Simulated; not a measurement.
# Br_O (0) in a 80-atom cell of In2O3 (R-3c), part 2 of 2

How does the lattice of In2O3 (R-3c) respond to Br_O at charge 0, and which states lie at the filling edge? The model is a cell of 80 host atoms with 1 O taken out and 1 Br put in.

Plane-wave PAW DFT, r2SCAN; relaxation and single points of a defect supercell.

So far: The starting structure; Relaxation, r2SCAN.

## Step 3: Levels and charges at this geometry

Level of this step: plane-wave PAW DFT, r2SCAN; single point of a neutral defect supercell on the structure relaxed with r2SCAN; PAW set soft_1.

Defect states can disperse in a cell of this size, so the energy is taken again at a 2×2×2 shifted mesh, on the relaxed structure. This run also reports how far each state near the gap is spread, and the spin density at the nuclei.

The sampling is now a 2×2×2 shifted mesh.

q0_M1.point/input.yaml reads:

```yaml
crystal:
  checkpoint: "../q0_M1.relax.run"
  host: checkpoint
basis:
  ecutwfc: 500
  xc_grid: 2
hamiltonian:
  xc: r2scan
  pseudopotentials: { kind: paw, paw: { folder: soft_1 } }
kpoints:
  mp_grid: { grid: [2, 2, 2], shift: [0.5, 0.5, 0.5] }
magnetization:
  spin_polarized: true
  initial_magnetization: 1
  spin_locking: { lock_magnetization: hard }
scf:
  occupations: { method: fermi_dirac, width: 0.01 }
  max_iter: 100
output:
  forces: true
  eigenvalues: true
  charged_corrections:
    epsilon: [5.22, 5.22, 4.98]
    static_epsilon: [12.14, 12.14, 15.15]
    defect_position: [0.523294, 0.375, 0.726706]
  eigenstates: { localisation: true }
  populations: true
  efg: {}
checkpoint:
  read: "../q0_M1.relax.run"
  write: "../q0_M1.point.run"
  compress: false
  write_wavefunctions: false
  write_every: 100000
```

On the command line:

```bash
$ dft run input.yaml --threads 4 --pin off --max-ram 15073MiB --backend cpu --events-out ev --progress --plain --runs-dir out
```

Numbers of over 12 decimals in the logs are rounded to 6 here.

The program printed:

```text
[...]
crystal.checkpoint: the structure is that of <dir>, a `relax` run, at its step 6: its result, under r2scan at a charge of 0 e; 80 atoms read, 0 with a starting moment; crystal.structure_sha256 for this input is
In: output.efg is read without spin–orbit coupling, which moves field gradients at and beside such atoms by some per cent and up to a factor of two; PAW files take it under magnetization.noncollinear and magnetization.spin_orbit
[...]
Crystal: 80 atoms, lattice volume = 1020.616 Å³
Basis set: ecut = 500 eV, 25859 PW (Γ), exchange–correlation on 180×180×180 points (8 copies of the dense FFT grid, shifted against one another)
Bands: 433, of which v1, the nominal top of the filled ones, is band 353 counted from 1 (352 counted from 0)
Symmetry: 1 space group operations
[...]
k-points: 4 of 8 (time reversal used)
[...]
Stability of the state it starts from, as read at its close in the collinear treatment: not read, because the mixer in use, unlike msr1, does not test its closes by its own steps (another_mixer); its run was given moments
Starting moments: Σ|m| = 1 μB on 80 of 80 sites; this step starts from the density that it was given
[...]
SCF iter   8: F=-209115.394222 eV  HF=-209115.394222 eV  |F-HF|=1.77e-8  |Δ(HF+E_count)|=   1.38e-7  Δρ=7.72e-7 (↑7.72e-7 ↓6.40e-7)  dr2=1.54e-8  dr2_τ=2.18e-10  dr2_m=3.67e-10  M=1.000 μB ∫|m|=1.056 μB  ethr=1.42e-11  ⟨swp⟩=3.0  Hψ=8765  notcnv=0
SCF 1 converged in 8 iterations: F = -209115.394222 eV  dr2 = 1.54e-8
[...]
this state was not tested for a lower state beside it, because the mixer in use, unlike msr1, does not test its closes by its own steps (another_mixer; see scf.mixing.algorithm and scf.lower_state_search)
SCF converged after 8 iterations
Magnetization: 1.0000 μB (353.0000 up, 352.0000 down)
Absolute magnetization: 1.0304 μB (∫|ρ↑−ρ↓|, with the PAW one-centre terms)
[...]
Per-site moments (μB) at R_I (Å): [(0.00333089, 0.874467), (0.00430729, 0.878364), (0.00311559, 0.866736), [... 77 left out ...]
Free energy (F): -209115.394222 eV
[...]
Internal energy: -209115.394222 eV  (E = F + TS)
E sigma→0 (E₀):  -209115.394222 eV
Fermi energy:    11.440504 (↑ 12.213794, ↓ 9.828036) eV
[...]
--- Forces (eV/Å), atoms counted from 1 ---
  atom   1  In     0.00153978     0.00065663    -0.00162067
  atom   2  In     0.00142469    -0.00141670     0.00084406
  [... 3 atoms left out ...]
  atom   6  O     -0.01140230     0.02261334     0.00430286
  [... 4 atoms left out ...]
  atom  11  In     0.00329580     0.00212543    -0.00771518
  atom  12  In     0.00017831     0.00390897     0.00811281
  [... 5 atoms left out ...]
  atom  18  O      0.01413916     0.01570229    -0.00349172
  atom  19  O     -0.01914091     0.00117836     0.00093022
  [... 17 atoms left out ...]
  atom  37  O      0.02514399     0.00201050    -0.00327683
  atom  38  O      0.00631283     0.02004183     0.00327565
  [... 14 atoms left out ...]
  atom  53  In    -0.00029377    -0.00508746    -0.00680958
  [... 1 atom left out ...]
  atom  55  Br    -0.00806049    -0.01467162     0.00025160
  [... 18 atoms left out ...]
  atom  74  In    -0.00410131    -0.00178903     0.00648707
  [... 6 atoms left out ...]
  max |Σ_I F_I| component: 8.34e-4 eV/Å
--- PAW observables at the nuclei: V_zz in 10²¹ V/m², potentials from the cell's mean, atoms counted from 1 ---
  [... 10 lines on atoms farther from the defect left out ...]
  atom   6  O  V_zz =    +3.538454   η = 0.8955   by run symmetry: allowed
            electrostatic potential = -627.753424 V   contact ρ = 2156.906517 e/Å³   contact ρ_s (e/Å³): all electrons +0.377513, valence +0.373288
  [... 8 lines on atoms farther from the defect left out ...]
  atom  11  In V_zz =    +9.180519   η = 0.6733   by run symmetry: allowed
[...]
atom  12  In V_zz =    +9.171659   η = 0.6736   by run symmetry: allowed
[...]
atom  18  O  V_zz =    -4.542850   η = 0.5629   by run symmetry: allowed
[...]
atom  19  O  V_zz =    -4.133284   η = 0.7661   by run symmetry: allowed
[...]
atom  37  O  V_zz =    +3.538467   η = 0.8950   by run symmetry: allowed
[...]
atom  38  O  V_zz =    -4.543052   η = 0.5624   by run symmetry: allowed
[...]
atom  53  In V_zz =    +6.845434   η = 0.5110   by run symmetry: allowed
[...]
atom  55  Br V_zz =   +12.746673   η = 0.9813   by run symmetry: allowed
[...]
atom  74  In V_zz =    +6.841478   η = 0.5106   by run symmetry: allowed
[...]
--- Band table (eV; the first three rows and the last of 8) ---
[...]
[... further k-points left out ...]
--- Löwdin populations: 80 sites ---
  site symbol       q [e]    m [muB]
     0     In     11.7516     0.0163
     1     In     11.7593     0.0195
  [... 3 atoms left out ...]
     5      O      6.7883     0.0092
  [... 4 atoms left out ...]
    10     In     11.8299     0.0212
    11     In     11.8299     0.0212
  [... 5 atoms left out ...]
    17      O      6.7900     0.0093
    18      O      6.7851     0.0092
  [... 17 atoms left out ...]
    36      O      6.7883     0.0092
    37      O      6.7900     0.0093
  [... 14 atoms left out ...]
    52     In     11.8662     0.0167
  [... 1 atom left out ...]
    54     Br      6.8666     0.0078
  [... 18 atoms left out ...]
    73     In     11.8662     0.0166
  [... 6 atoms left out ...]
  spilling = 0.003724 (of n_electrons = 705.000000)
```

It took 3.1 min on 4 threads of Intel Xeon 6975P-C (Granite Rapids), shared host; peak memory 11 GiB; 12 min of CPU time.

Under r2SCAN at a 2×2×2 shifted mesh the largest force component on this structure is 0.03 eV/Å.

States next to the filling edge at the first k-point, on the run's own zero (eigenstates.tsv). The participation number counts the atoms that a state is spread over, of 80; bands count from 0.

```
spin  band  energy (eV)  occupation  participation  largest share on  share
down   346        8.620        1.00           48.3                O6   0.03
down   347        8.628        1.00           46.3               O15   0.04
down   348        8.646        1.00           32.4               O47   0.07
down   349        8.660        1.00           40.4               O68   0.04
down   350        8.664        1.00           44.0               O69   0.04
down   351        8.688        1.00           30.2               O47   0.07
down   352       10.953        0.00           79.4              In11   0.02
down   353       12.767        0.00           79.2              In11   0.02
down   354       13.965        0.00           52.7              In11   0.06
down   355       14.042        0.00           68.3              In54   0.02
down   356       14.098        0.00           68.4              In33   0.03
  up   347        8.611        1.00           46.4               O15   0.04
  up   348        8.629        1.00           32.0               O47   0.07
  up   349        8.642        1.00           39.6               O68   0.04
  up   350        8.646        1.00           43.6               O69   0.05
  up   351        8.670        1.00           29.7               O47   0.07
  up   352       10.916        1.00           79.4              In11   0.02
  up   353       12.733        0.00           79.2              In11   0.02
  up   354       13.927        0.00           52.1              In11   0.06
  up   355       14.006        0.00           68.2              In54   0.02
  up   356       14.062        0.00           68.3              In33   0.03
  up   357       14.133        0.00           60.3              In12   0.03
```

Löwdin populations of the atoms near the centre, and their excess over far atoms of the same element, which can also hold differences between inequivalent host sites (the log counts sites from 0):

```csv
atom,distance from the centre (Å),electrons,excess
Br55,0.25,6.867,-
In12,2.47,11.830,0.077
In11,2.47,11.830,0.077
In74,2.60,11.866,0.114
In53,2.61,11.866,0.114
O37,2.81,6.788,0.002
O6,2.81,6.788,0.002
O38,2.98,6.790,0.004
```

The atoms' spheres hold 0.51 of the 1 μB, none over 0.01 μB.

Contact couplings A = (2/3) μ0 ge μB gN μN ρs / (2S h), for each element's most abundant magnetic isotope:

```csv
atom,isotope,distance from the centre (Å),contact spin density (e/Å³),A (MHz)
In11,115In,2.47,2.99,436.8
In12,115In,2.47,2.99,436.6
In33,115In,3.62,2.93,428.5
In44,115In,3.63,2.93,428.4
In2,115In,3.78,2.93,427.4
In51,115In,3.79,2.93,427.4
In54,115In,4.55,2.73,399.0
In73,115In,4.55,2.73,399.0
In41,115In,4.20,2.67,390.4
In42,115In,4.20,2.67,390.3
```

## Step 4: What came out

| Property | Result |
| --- | --- |
| charge | 0 |
| total moment | 1.00 μB, locked in the input |
| energy gained in the first finished relaxation of this state as set up | 7.05 eV, from the randomly displaced start |
| largest displacement from the ideal sites | 0.48 Å |
| neighbours of Br55 | In 2.49, In 2.49, In 2.65, In 2.65, O 3.03, O 3.03, O 3.04, O 3.04, O 3.07, O 3.07 Å |
| move of Br55 off its site | 0.24 Å |
| states at the filling edge | highest filled above lowest empty |

**Reading.** At charge 0 the cell relaxes by 7.05 eV from its start (a figure that depends in part on that start) in its first finished relaxation; after the last one (r2SCAN) atoms stand up to 0.48 Å from the ideal sites. The energy fell by 7.047 eV from the randomly displaced start; against the sites as typed, In53 ends farthest off, by 0.48 Å, once the mean shift is taken out. Under r2SCAN at a 2×2×2 shifted mesh, the highest filled level lies above the lowest empty one, over k-points or spin channels, under a smearing of 0.01 eV. Under r2SCAN the spin or a carrier reads as spread out; as far as it is, those hyperfine couplings shrink as the cell grows and aren't those of a centre alone. Limits: r2SCAN makes the gap too small and tends to spread out bound carriers; spin–orbit coupling, which can matter with heavy atoms, is left out.

[Logs are printed without paths, hosts, clocks, repeated set-up lines and the standing remarks that a program may print on its own settings, such as how far it seeks lower states.]

[Hosts, paths, dates, database ids (printed as entryN), source tags and the programs' standing remarks are cut or masked in the printed files.]

[A defect's name tells the site on which it was built; relaxed atoms can leave that site.]

[For some hosts the program warned that the k-mesh of the response run may be too coarse for force constants and the static dielectric constant; such warnings are not shown here.]
